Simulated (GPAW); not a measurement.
Two runs on CaMoO4 (I4_1/a).

```xyz
12
Lattice="-2.6118 2.6118 5.7142 2.6118 -2.6118 5.7142 2.6118 2.6118 -5.7142" Properties=species:S:1:pos:R:3 pbc="T T T"
Ca    0.0000    2.6118    2.8571
Ca    0.0000    0.0000    0.0000
Mo    2.6118    0.0000    2.8571
Mo    0.0000    0.0000    5.7142
O     3.3852    1.2712    3.8217
O     1.3406    3.3852    0.9646
O     1.8384   -1.2712    3.8217
O     1.2712   -0.7734    6.6788
O     1.8384    1.3406   -0.9646
O     3.8830   -0.7734    1.8926
O     0.7734    1.2712    4.7497
O     1.3406    0.7734    1.8926
```

The cell and positions come from the Crystallography Open Database and are kept as given unless a step says otherwise.

The first (GPAW, G0W0 on LDA, PAW, 4×4×4 mesh, 117 bands, screening to 48 eV, Godby-Needs plasmon pole) moved the gap on the mesh from 3.35 eV to 6.06 eV.

Question: What gap does the second give (GPAW, one-shot HSE06 on LDA, PAW, 4×4×4 mesh, static)?

5.43 eV, that is −0.62 eV from the first. A hybrid holds a fixed share of exchange, and no screening is computed.

Measured cost of this study's runs, whether or not they are used above (GPAW, CaMoO4, 12 atoms, cutoff 600 eV), all on 8 MPI ranks of Arm Neoverse V1, shared host:

| run | level | k-mesh | bands | screening cutoff | frequencies | wall time |
| --- | --- | --- | --- | --- | --- | --- |
| SCF | LDA | 6×6×6 | – | – | – | 3.7 min |
| states at fixed density | LDA | 4×4×4 | 726 | – | – | 9.3 min |
| G0W0 | LDA | 4×4×4 | 117 | 48 eV | plasmon pole | 9 min |
| hybrid levels | HSE06 on LDA | 4×4×4 | – | – | – | 19 s |

Each time is that of one step. Some steps read the files of earlier runs, which need not all be listed here.

[Paths, hosts, dates, memory and timing lines, banners, echoed tables and standing remarks are left out of the program output.]

[Logs are printed without paths, hosts, clocks, repeated set-up lines and the standing remarks that a program may print on its own settings, such as how far it seeks lower states.]

[Runs of the session that timed out or met a known fault of the program may be left out.]

[Hosts, paths, dates, database ids (printed as entryN), source tags and the programs' standing remarks are cut or masked in the printed files.]
